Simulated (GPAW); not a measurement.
**Monolayer GeS: surface electronic structure**

The cell holds 4 atoms: 2 Ge and 2 S. Its edges and angles: a = 3.646 Å, b = 4.299 Å, c = 17.681 Å, α = 90.0°, β = 90.0°, γ = 90.0°. It derives from GeS. How the cell was made: sheets cut from a layered crystal; 1 sheet.; then relaxed. Regions: L1, 2 atoms (1 S and 1 Ge); L2, 2 atoms (1 Ge and 1 S). Vacuum lies along c.

```
method                        : DFT, PBEsol, PAW datasets of GPAW, plane waves, scalar-relativistic
program                       : GPAW 26.7.0
settings of one run           : cutoff 420 eV, 8×6×1 k-mesh, Fermi-Dirac occupations, smearing width 0.02 eV, gpaw pw, DOS method Gaussian, spectral half width 0.2 eV, supercell matrix ([1, 0, 0], [0, 1, 0], [0, 0, 1]), primitive lattice ([3.646, 0.0, 0.0], [0.0, 4.299, 0.0], [0.0, 0.0, 17.68104]) Å, weights of the smooth orbitals' Fourier coefficients, renormalised
cost                          : 2 runs, 1.7 min in all on 4 MPI ranks of Arm Neoverse V2, shared host (the runs of this entry)
notes                         : The affinity uses the Kohn–Sham gap, which is too small, so the true affinity is lower and the true ionisation potential usually higher.
ionisation potential          : 4.86 eV
electron affinity (Kohn–Sham) : 3.53 eV
```

The valence top of monolayer GeS lies 4.86 eV below the vacuum and the lowest empty level 3.53 eV. The gap on the path is indirect, from a point between Γ and Y to a point between X and Γ.

[Logs are printed without paths, hosts, clocks, repeated set-up lines and the standing remarks that a program may print on its own settings, such as how far it seeks lower states.]

[Hosts, paths, dates, database ids (printed as entryN), source tags and the programs' standing remarks are cut or masked in the printed files.]

[Maps of the electrostatic potential energy from the unnamed code leave out the sawtooth potential of an applied field or a dipole correction, so their vacuum need not be flat; work functions include it.]
